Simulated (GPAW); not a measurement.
## Ag L₃ ELNES/XANES of AgCl (P2_1/m) from DFT

What does one-electron theory with a core hole give for the Ag L₃ edge of AgCl (P2_1/m)?

Calculated with GPAW 26.7.0; X-ray absorption from dipole matrix elements to empty bands, plane-wave PAW LDA.

Report form: the programs' logs are mostly left out.

### Step 1. Starting point

Symmetry: P2_1/m, No. 11, monoclinic system. Conventional cell: a = 3.927 Å, b = 4.003 Å, c = 5.599 Å, α = 90.00°, β = 95.63°, γ = 90.00°. Ag has 6 Cl at 2.77 to 2.90 Å nearest. Cl has 6 Ag at 2.77 to 2.90 Å nearest. Farther neighbours and most contacts between anions are not listed.

Structure file:

```xyz
4
Lattice="3.9269 0.0000 0.0000 0.0000 4.0030 0.0000 -0.5492 0.0000 5.5724" Properties=species:S:1:pos:R:3 pbc="T T T"
Ag    2.7749    3.0023    4.3572
Ag    0.6029    1.0008    1.2152
Cl    0.7430    1.0008    4.1093
Cl    2.6347    3.0023    1.4631
```

### Step 2. The field without a hole

The ground state comes first: it tells whether the system has a gap, which decides how the excited electron is treated.

Contents of scf.py:

```python
import numpy as np
from ase import Atoms
from ase.parallel import parprint, paropen
from gpaw import GPAW, PW, FermiDirac, Mixer, MixerDif, setup_paths
from gpaw.test import gen
setup_paths.insert(0, '.')
gen('Ag', name='nch2p', xcname='LDA', corehole=(2, 1, 0), write_xml=True)
from gpaw.mpi import world
world.barrier()

atoms = Atoms('Ag2Cl2',
    cell=[[3.926879, 0, 0],
     [0, 4.003047, 0],
     [-0.549155, 0, 5.572425]],
    scaled_positions=[[0.815981, 0.75, 0.781919],
     [0.184019, 0.25, 0.218081],
     [0.292342, 0.25, 0.737436],
     [0.707658, 0.75, 0.262564]],
    pbc=True)
atoms.calc = calc = GPAW(legacy_gpaw=True, mode=PW(430), xc='LDA', setups={0: 'nch2p'},
    kpts={'size': (6, 6, 5), 'gamma': True}, occupations=FermiDirac(0.05),
    charge=0, mixer=Mixer(0.1, 5, 50), maxiter=150,
    convergence={'density': 0.0001}, txt='scf.txt')
energy = atoms.get_potential_energy() + calc.get_reference_energy()
ef = calc.get_fermi_level()
out = dict(energy=energy, fermi=ef, forces=atoms.get_forces().tolist())
parprint(f'all-electron energy {energy:.4f} eV, Fermi level {ef:.4f} eV')
ev = np.array([[calc.get_eigenvalues(k, s) for k in range(len(calc.get_ibz_k_points()))] for s in range(calc.get_number_of_spins())])
out['homo'], out['lumo'], out['counts'] = ev[ev < ef].max(), ev[ev > ef].min(), sorted(set((ev < ef).sum((0, 2)).tolist()))
out['filled'] = (ev[:, 0] < ef).sum(1).tolist()
import json
with paropen('out.json', 'w') as f:
    json.dump(out, f)
```

Started as:

```bash
$ OMP_NUM_THREADS=1 mpirun -n 4 gpaw python scf.py
```

Wall time 19 s (4 MPI ranks of Arm Neoverse V2, shared host); peak memory 0.21 GiB; 75 s of CPU time.

The mesh shows a gap of 0.55 eV, so the hole is first treated in a charged cell, without the excited electron.

### Step 3. Spectrum without a core hole, Ag atom 1

This cheap baseline ignores the attraction of the hole: it shows the absorber's empty states as they are in the ground state. The data set with a hole of occupation 0 only carries the core orbital.

The absorber has 3 Cl at 2.77 Å, 2 Cl at 2.86 Å and 1 Cl at 2.90 Å (distorted octahedral, site symmetry m).

Contents of xas.py:

```python
import numpy as np
from ase import Atoms
from ase.parallel import parprint, paropen
from gpaw import GPAW, PW, FermiDirac, Mixer, MixerDif, setup_paths
from gpaw.test import gen
setup_paths.insert(0, '.')
gen('Ag', name='nch2p', xcname='LDA', corehole=(2, 1, 0), write_xml=True)
from gpaw.mpi import world
world.barrier()

atoms = Atoms('Ag2Cl2',
    cell=[[3.926879, 0, 0],
     [0, 4.003047, 0],
     [-0.549155, 0, 5.572425]],
    scaled_positions=[[0.815981, 0.75, 0.781919],
     [0.184019, 0.25, 0.218081],
     [0.292342, 0.25, 0.737436],
     [0.707658, 0.75, 0.262564]],
    pbc=True)
atoms.calc = calc = GPAW(legacy_gpaw=True, mode=PW(430), xc='LDA', setups={0: 'nch2p'},
    kpts={'size': (6, 6, 5), 'gamma': True}, occupations=FermiDirac(0.02),
    charge=0, mixer=Mixer(0.1, 5, 50), maxiter=150,
    convergence={'density': 0.0001}, txt='scf.txt')
energy = atoms.get_potential_energy() + calc.get_reference_energy()
ef = calc.get_fermi_level()
out = dict(energy=energy, fermi=ef, forces=atoms.get_forces().tolist())
parprint(f'all-electron energy {energy:.4f} eV, Fermi level {ef:.4f} eV')
ev = np.array([[calc.get_eigenvalues(k, s) for k in range(len(calc.get_ibz_k_points()))] for s in range(calc.get_number_of_spins())])
out['homo'], out['lumo'], out['counts'] = ev[ev < ef].max(), ev[ev > ef].min(), sorted(set((ev < ef).sum((0, 2)).tolist()))
out['filled'] = (ev[:, 0] < ef).sum(1).tolist()

from ase.units import Ha
from gpaw.xas import dipole_matrix_elements
nb = int(calc.get_number_of_electrons() / 2) + 55
top, nb = nb, nb + 8 + nb // 12
nscf = calc.fixed_density(kpts={'size': (4, 4, 3), 'gamma': True}, nbands=nb,
    convergence={'bands': top, 'eigenstates': 1e-5}, maxiter=60, txt='nscf.txt')
cell = atoms.cell.array
ops = [cell.T @ U.T @ np.linalg.inv(cell.T) for U in nscf.wfs.kd.symmetry.op_scc]
filled = [24]  # bands filled in the ground state, by spin
E = np.arange(-25, 34, 0.1)
fwhm = np.interp(E, [4, 25], [2.4, 3.5])
Y, X, zero, highest = 0, 0, 1e9, 1e9
for spin in range(nscf.get_number_of_spins()):
    wfs = nscf.wfs
    A = dipole_matrix_elements(wfs.setups[0])
    eps = np.zeros((wfs.kd.nibzkpts, nb))
    d = np.zeros((3, A.shape[1], wfs.kd.nibzkpts, nb), complex)
    for kpt in wfs.kpt_u:
        if kpt.s == spin and 0 in kpt.P_ani:
            eps[kpt.k] = kpt.eps_n * Ha
            d[:, :, kpt.k] = (kpt.weight * wfs.nspins / 2) ** 0.5 * np.inner(A, kpt.P_ani[0])
    world.sum(eps)
    world.sum(d)
    T = np.einsum('amkn,bmkn->abkn', d, d.conj()).real
    T = sum(np.einsum('ai,ijkn,bj->abkn', R, T, R) for R in ops) / len(ops)
    empty = np.ones_like(eps, bool) & (np.arange(nb) >= filled[spin])
    zero, highest = min(zero, eps[empty].min()), min(highest, eps[:, top - 1].min())
    lines = [(eps, T, empty)] if spin == 0 else lines + [(eps, T, empty)]
for eps, T, empty in lines:
    f = np.einsum('aakn->akn', T).reshape(3, -1)
    x = eps.ravel() - zero
    w = np.interp(x, E, fwhm) / 2.35482
    g = np.exp(-0.5 * ((E[:, None] - x) / w) ** 2) / (w * (2 * np.pi) ** 0.5)
    Y = Y + (f * empty.ravel()) @ g.T
    X = X + (f * ~empty.ravel()) @ g.T
out.update(E=E.round(2).tolist(), xas=Y.tolist(), xes=X.tolist(), zero=zero, valid=highest - zero, nk=len(eps), nb=nb)
for i in range(0, len(E), 10):
    parprint(f'{E[i]:7.2f}', *(f'{v:10.3e}' for v in Y[:, i]))
import json
with paropen('out.json', 'w') as f:
    json.dump(out, f)
```

Started as:

```bash
$ OMP_NUM_THREADS=1 mpirun -n 4 gpaw python xas.py
```

It took 29 s on 4 MPI ranks; peak memory 0.27 GiB; 1.9 min of CPU time.

The Ag L₃ spectrum, Ag atom 1, no core hole (energy from the lowest empty level; intensity scaled to a mean of 1 over the first 20 eV; polarised curves are means over the symmetry-equivalent atoms):

| E (eV) | isotropic | ε ∥ x | ε ∥ y | ε ∥ z |
| --- | --- | --- | --- | --- |
| -2.0 | 0.00 | 0.00 | 0.00 | 0.00 |
| -1.0 | 0.00 | 0.00 | 0.00 | 0.01 |
| 0.0 | 0.03 | 0.02 | 0.02 | 0.04 |
| 1.0 | 0.12 | 0.11 | 0.11 | 0.15 |
| 2.0 | 0.32 | 0.29 | 0.30 | 0.36 |
| 3.0 | 0.47 | 0.44 | 0.45 | 0.52 |
| 4.0 | 0.44 | 0.42 | 0.42 | 0.47 |
| 5.0 | 0.46 | 0.45 | 0.43 | 0.49 |
| 6.0 | 0.73 | 0.72 | 0.73 | 0.75 |
| 7.0 | 1.08 | 1.06 | 1.10 | 1.08 |
| 8.0 | 1.17 | 1.15 | 1.17 | 1.17 |
| 9.0 | 0.99 | 1.01 | 0.97 | 1.00 |
| 10.0 | 0.90 | 0.93 | 0.89 | 0.88 |
| 11.0 | 0.96 | 0.99 | 0.97 | 0.93 |
| 12.0 | 1.03 | 1.05 | 1.05 | 1.00 |
| 13.0 | 1.13 | 1.13 | 1.15 | 1.10 |
| 14.0 | 1.34 | 1.35 | 1.35 | 1.32 |
| 15.0 | 1.58 | 1.61 | 1.59 | 1.56 |
| 16.0 | 1.71 | 1.71 | 1.73 | 1.69 |
| 17.0 | 1.67 | 1.65 | 1.65 | 1.70 |
| 18.0 | 1.55 | 1.54 | 1.50 | 1.62 |
| 19.0 | 1.51 | 1.50 | 1.48 | 1.56 |
| 20.0 | 1.59 | 1.56 | 1.62 | 1.59 |
| 21.0 | 1.67 | 1.62 | 1.72 | 1.67 |
| 22.0 | 1.68 | 1.64 | 1.68 | 1.71 |
| 23.0 | 1.66 | 1.63 | 1.61 | 1.72 |
| 24.0 | 1.65 | 1.63 | 1.60 | 1.70 |
| 25.0 | 1.63 | 1.64 | 1.60 | 1.65 |
| 26.0 | 1.64 | 1.68 | 1.63 | 1.61 |
| 27.0 | 1.70 | 1.76 | 1.72 | 1.62 |
| 28.0 | 1.76 | 1.83 | 1.81 | 1.64 |
| 29.0 | 1.76 | 1.82 | 1.81 | 1.65 |
| 30.0 | 1.70 | 1.75 | 1.73 | 1.63 |
| 31.0 | 1.62 | 1.64 | 1.61 | 1.62 |
| 32.0 | 1.54 | 1.52 | 1.51 | 1.59 |

Main maxima below 30 eV (height): 3.2 eV (0.48), 7.8 eV (1.18), 16.2 eV (1.71), 21.6 eV (1.68) and 28.6 eV (1.77). At an L edge the dipole rule selects empty d and s states; the absorber's d shell is nominally full, so the onset shows only d character mixed into the empty bands.

The same matrix elements for filled bands give the Ag L₃ emission of Ag atom 1 (ground-state approximation; energy from the lowest empty level, largest value 1):

| E (eV) | emission |
| --- | --- |
| -24.00 | 0.00 |
| -23.25 | 0.00 |
| -22.50 | 0.00 |
| -21.75 | 0.00 |
| -21.00 | 0.00 |
| -20.25 | 0.00 |
| -19.50 | 0.00 |
| -18.75 | 0.00 |
| -18.00 | 0.00 |
| -17.25 | 0.00 |
| -16.50 | 0.00 |
| -15.75 | 0.00 |
| -15.00 | 0.00 |
| -14.25 | 0.00 |
| -13.50 | 0.00 |
| -12.75 | 0.00 |
| -12.00 | 0.00 |
| -11.25 | 0.00 |
| -10.50 | 0.00 |
| -9.75 | 0.00 |
| -9.00 | 0.00 |
| -8.25 | 0.00 |
| -7.50 | 0.00 |
| -6.75 | 0.02 |
| -6.00 | 0.06 |
| -5.25 | 0.16 |
| -4.50 | 0.35 |
| -3.75 | 0.64 |
| -3.00 | 0.93 |
| -2.25 | 0.98 |
| -1.50 | 0.72 |
| -0.75 | 0.38 |
| 0.00 | 0.15 |
| 0.75 | 0.04 |
| 1.50 | 0.01 |
| 2.25 | 0.00 |
| 3.00 | 0.00 |

Emission maxima: -2.6 eV (1.00).

### Step 4. Reference energy of the supercell

The photon energy needs a difference of total energies, so the cell and mesh of the coming hole run are first run without a hole.

Edit scf.py of step 2 so:

```diff
@@ -10,13 +10,25 @@
 
-atoms = Atoms('Ag2Cl2',
-    cell=[[3.926879, 0, 0],
-     [0, 4.003047, 0],
-     [-0.549155, 0, 5.572425]],
-    scaled_positions=[[0.815981, 0.75, 0.781919],
-     [0.184019, 0.25, 0.218081],
-     [0.292342, 0.25, 0.737436],
-     [0.707658, 0.75, 0.262564]],
+atoms = Atoms('Ag8Cl8',
+    cell=[[3.377724, 4.003047, 5.572425],
+     [-3.377724, 4.003047, -5.572425],
+     [-7.853758, 0, 0]],
+    scaled_positions=[[0.7659595, 0.9840405, 0.982969],
+     [0.7659595, 0.9840405, 0.482969],
+     [0.2659595, 0.4840405, 0.982969],
+     [0.2659595, 0.4840405, 0.482969],
+     [0.2340405, 0.0159595, 0.017031],
+     [0.2340405, 0.0159595, 0.517031],
+     [0.7340405, 0.5159595, 0.017031],
+     [0.7340405, 0.5159595, 0.517031],
+     [0.493718, 0.756282, 0.222547],
+     [0.493718, 0.756282, 0.722547],
+     [0.993718, 0.256282, 0.222547],
+     [0.993718, 0.256282, 0.722547],
+     [0.506282, 0.243718, 0.777453],
+     [0.506282, 0.243718, 0.277453],
+     [0.006282, 0.743718, 0.777453],
+     [0.006282, 0.743718, 0.277453]],
     pbc=True)
 atoms.calc = calc = GPAW(legacy_gpaw=True, mode=PW(430), xc='LDA', setups={0: 'nch2p'},
-    kpts={'size': (6, 6, 5), 'gamma': True}, occupations=FermiDirac(0.05),
+    kpts={'size': (2, 2, 2), 'gamma': True}, occupations=FermiDirac(0.02),
     charge=0, mixer=Mixer(0.1, 5, 50), maxiter=150,
```

Started as:

```bash
$ OMP_NUM_THREADS=1 mpirun -n 4 gpaw python scf.py
```

The job ended after 60 s (4 MPI ranks; peak memory 0.38 GiB; 4 min of CPU time).

Reference energy: -1255922.873 eV with the cores included.

### Step 5. Spectrum with FCH, Ag atom 1

The holes are 7.6 Å apart. In GPAW the data set carries the hole's charge, so charge=0 means a charged cell and charge=-1 a neutral one. The excited electron is left out and a uniform background balances the charge. After the field has converged, empty bands are computed with the density fixed and the dipole matrix elements are summed.

Edit xas.py of step 3 so:

```diff
@@ -6,3 +6,3 @@
 setup_paths.insert(0, '.')
-gen('Ag', name='nch2p', xcname='LDA', corehole=(2, 1, 0), write_xml=True)
+gen('Ag', name='fch2p', xcname='LDA', corehole=(2, 1, 1), write_xml=True)
 from gpaw.mpi import world
@@ -10,13 +10,25 @@
 
-atoms = Atoms('Ag2Cl2',
-    cell=[[3.926879, 0, 0],
-     [0, 4.003047, 0],
-     [-0.549155, 0, 5.572425]],
-    scaled_positions=[[0.815981, 0.75, 0.781919],
-     [0.184019, 0.25, 0.218081],
-     [0.292342, 0.25, 0.737436],
-     [0.707658, 0.75, 0.262564]],
+atoms = Atoms('Ag8Cl8',
+    cell=[[3.377724, 4.003047, 5.572425],
+     [-3.377724, 4.003047, -5.572425],
+     [-7.853758, 0, 0]],
+    scaled_positions=[[0.7659595, 0.9840405, 0.982969],
+     [0.7659595, 0.9840405, 0.482969],
+     [0.2659595, 0.4840405, 0.982969],
+     [0.2659595, 0.4840405, 0.482969],
+     [0.2340405, 0.0159595, 0.017031],
+     [0.2340405, 0.0159595, 0.517031],
+     [0.7340405, 0.5159595, 0.017031],
+     [0.7340405, 0.5159595, 0.517031],
+     [0.493718, 0.756282, 0.222547],
+     [0.493718, 0.756282, 0.722547],
+     [0.993718, 0.256282, 0.222547],
+     [0.993718, 0.256282, 0.722547],
+     [0.506282, 0.243718, 0.777453],
+     [0.506282, 0.243718, 0.277453],
+     [0.006282, 0.743718, 0.777453],
+     [0.006282, 0.743718, 0.277453]],
     pbc=True)
-atoms.calc = calc = GPAW(legacy_gpaw=True, mode=PW(430), xc='LDA', setups={0: 'nch2p'},
-    kpts={'size': (6, 6, 5), 'gamma': True}, occupations=FermiDirac(0.02),
+atoms.calc = calc = GPAW(legacy_gpaw=True, mode=PW(430), xc='LDA', setups={0: 'fch2p'},
+    kpts={'size': (2, 2, 2), 'gamma': True}, occupations=FermiDirac(0.02),
     charge=0, mixer=Mixer(0.1, 5, 50), maxiter=150,
@@ -33,5 +45,5 @@
 from gpaw.xas import dipole_matrix_elements
-nb = int(calc.get_number_of_electrons() / 2) + 55
+nb = int(calc.get_number_of_electrons() / 2) + 211
 top, nb = nb, nb + 8 + nb // 12
-nscf = calc.fixed_density(kpts={'size': (4, 4, 3), 'gamma': True}, nbands=nb,
+nscf = calc.fixed_density(kpts={'size': (2, 2, 2), 'gamma': True}, nbands=nb,
     convergence={'bands': top, 'eigenstates': 1e-5}, maxiter=60, txt='nscf.txt')
@@ -39,4 +51,4 @@
 ops = [cell.T @ U.T @ np.linalg.inv(cell.T) for U in nscf.wfs.kd.symmetry.op_scc]
-filled = [24]  # bands filled in the ground state, by spin
-E = np.arange(-25, 34, 0.1)
+filled = [96]  # bands filled in the ground state, by spin
+E = np.arange(-6, 34, 0.1)
 fwhm = np.interp(E, [4, 25], [2.4, 3.5])
```

Started as:

```bash
$ OMP_NUM_THREADS=1 mpirun -n 4 gpaw python xas.py
```

Elapsed: 3.6 min, on 4 MPI ranks; peak memory 0.63 GiB; 15 min of CPU time.

The Ag L₃ spectrum, Ag atom 1, full core hole (charged cell) (energy from the lowest empty level; intensity scaled to a mean of 1 over the first 20 eV; polarised curves are means over the symmetry-equivalent atoms):

| E (eV) | isotropic | ε ∥ x | ε ∥ y | ε ∥ z |
| --- | --- | --- | --- | --- |
| -2.0 | 0.00 | 0.00 | 0.00 | 0.00 |
| -1.0 | 0.02 | 0.02 | 0.02 | 0.02 |
| 0.0 | 0.08 | 0.08 | 0.07 | 0.09 |
| 1.0 | 0.22 | 0.21 | 0.20 | 0.23 |
| 2.0 | 0.31 | 0.30 | 0.30 | 0.34 |
| 3.0 | 0.28 | 0.27 | 0.26 | 0.31 |
| 4.0 | 0.24 | 0.23 | 0.22 | 0.26 |
| 5.0 | 0.30 | 0.29 | 0.29 | 0.31 |
| 6.0 | 0.55 | 0.54 | 0.56 | 0.55 |
| 7.0 | 0.90 | 0.89 | 0.92 | 0.88 |
| 8.0 | 1.03 | 1.03 | 1.03 | 1.03 |
| 9.0 | 0.90 | 0.91 | 0.88 | 0.91 |
| 10.0 | 0.87 | 0.89 | 0.86 | 0.85 |
| 11.0 | 0.98 | 1.01 | 0.99 | 0.95 |
| 12.0 | 1.08 | 1.09 | 1.10 | 1.06 |
| 13.0 | 1.20 | 1.20 | 1.22 | 1.19 |
| 14.0 | 1.47 | 1.50 | 1.48 | 1.44 |
| 15.0 | 1.82 | 1.84 | 1.85 | 1.78 |
| 16.0 | 1.97 | 1.94 | 1.98 | 1.98 |
| 17.0 | 1.81 | 1.77 | 1.76 | 1.89 |
| 18.0 | 1.60 | 1.60 | 1.52 | 1.69 |
| 19.0 | 1.57 | 1.57 | 1.55 | 1.59 |
| 20.0 | 1.66 | 1.63 | 1.72 | 1.63 |
| 21.0 | 1.75 | 1.70 | 1.81 | 1.75 |
| 22.0 | 1.79 | 1.75 | 1.78 | 1.85 |
| 23.0 | 1.80 | 1.79 | 1.75 | 1.86 |
| 24.0 | 1.74 | 1.76 | 1.70 | 1.76 |
| 25.0 | 1.65 | 1.68 | 1.64 | 1.63 |
| 26.0 | 1.63 | 1.67 | 1.64 | 1.58 |
| 27.0 | 1.71 | 1.77 | 1.74 | 1.63 |
| 28.0 | 1.80 | 1.86 | 1.85 | 1.68 |
| 29.0 | 1.78 | 1.83 | 1.83 | 1.66 |
| 30.0 | 1.67 | 1.72 | 1.69 | 1.61 |
| 31.0 | 1.56 | 1.57 | 1.53 | 1.58 |
| 32.0 | 1.47 | 1.43 | 1.42 | 1.55 |

Main maxima below 30 eV (height): 2.2 eV (0.31), 7.8 eV (1.03), 16.0 eV (1.97), 22.6 eV (1.80) and 28.4 eV (1.80). 

### Step 6. Excitation energy, Ag atom 1

With the excited electron kept in the cell the system stays neutral, and the energy difference is an excitation energy by itself. In a small cell that electron takes up a good share of the lowest empty band, or all of one, which shifts the value from the true onset.

Changed against the first core-hole run: core hole to XCH, with the smearing that suits a partly filled band.

Edit scf.py of step 4 so:

```diff
@@ -6,3 +6,3 @@
 setup_paths.insert(0, '.')
-gen('Ag', name='nch2p', xcname='LDA', corehole=(2, 1, 0), write_xml=True)
+gen('Ag', name='fch2p', xcname='LDA', corehole=(2, 1, 1), write_xml=True)
 from gpaw.mpi import world
@@ -31,5 +31,5 @@
     pbc=True)
-atoms.calc = calc = GPAW(legacy_gpaw=True, mode=PW(430), xc='LDA', setups={0: 'nch2p'},
-    kpts={'size': (2, 2, 2), 'gamma': True}, occupations=FermiDirac(0.02),
-    charge=0, mixer=Mixer(0.1, 5, 50), maxiter=150,
+atoms.calc = calc = GPAW(legacy_gpaw=True, mode=PW(430), xc='LDA', setups={0: 'fch2p'},
+    kpts={'size': (2, 2, 2), 'gamma': True}, occupations=FermiDirac(0.04),
+    charge=-1, mixer=Mixer(0.1, 5, 50), maxiter=150,
     convergence={'density': 0.0001}, txt='scf.txt')
```

Started as:

```bash
$ OMP_NUM_THREADS=1 mpirun -n 4 gpaw python scf.py
```

Run time: 55 s. Hardware: 4 MPI ranks; peak memory 0.38 GiB.

### Step 7. Reference energy of the cell

The cell and mesh change for the next run, so it gets a reference energy of its own.

Contents of scf.py:

```python
import numpy as np
from ase import Atoms
from ase.parallel import parprint, paropen
from gpaw import GPAW, PW, FermiDirac, Mixer, MixerDif, setup_paths
from gpaw.test import gen
setup_paths.insert(0, '.')
gen('Ag', name='nch2p', xcname='LDA', corehole=(2, 1, 0), write_xml=True)
from gpaw.mpi import world
world.barrier()

atoms = Atoms('Ag2Cl2',
    cell=[[3.926879, 0, 0],
     [0, 4.003047, 0],
     [-0.549155, 0, 5.572425]],
    scaled_positions=[[0.815981, 0.75, 0.781919],
     [0.184019, 0.25, 0.218081],
     [0.292342, 0.25, 0.737436],
     [0.707658, 0.75, 0.262564]],
    pbc=True)
atoms.calc = calc = GPAW(legacy_gpaw=True, mode=PW(430), xc='LDA', setups={0: 'nch2p'},
    kpts={'size': (4, 3, 3), 'gamma': True}, occupations=FermiDirac(0.02),
    charge=0, mixer=Mixer(0.1, 5, 50), maxiter=150,
    convergence={'density': 0.0001}, txt='scf.txt')
energy = atoms.get_potential_energy() + calc.get_reference_energy()
ef = calc.get_fermi_level()
out = dict(energy=energy, fermi=ef, forces=atoms.get_forces().tolist())
parprint(f'all-electron energy {energy:.4f} eV, Fermi level {ef:.4f} eV')
ev = np.array([[calc.get_eigenvalues(k, s) for k in range(len(calc.get_ibz_k_points()))] for s in range(calc.get_number_of_spins())])
out['homo'], out['lumo'], out['counts'] = ev[ev < ef].max(), ev[ev > ef].min(), sorted(set((ev < ef).sum((0, 2)).tolist()))
out['filled'] = (ev[:, 0] < ef).sum(1).tolist()
import json
with paropen('out.json', 'w') as f:
    json.dump(out, f)
```

Wall time 7.6 s (4 MPI ranks); peak memory 0.18 GiB; 30 s of CPU time.

[end of part 1 of 2]

[Logs are printed without paths, hosts, clocks, repeated set-up lines and the standing remarks that a program may print on its own settings, such as how far it seeks lower states.]

[Hosts, paths, dates, database ids (printed as entryN), source tags and the programs' standing remarks are cut or masked in the printed files.]

[Lists of maxima count a maximum above −3 eV only where it reaches 4 % of the highest in the window and stands out from its surroundings by 2 % of it (1.5 % where it reaches 55 %); shoulders and weaker maxima are passed over, and of the rest the first, up to two pre-edge ones and the few strongest are named.]
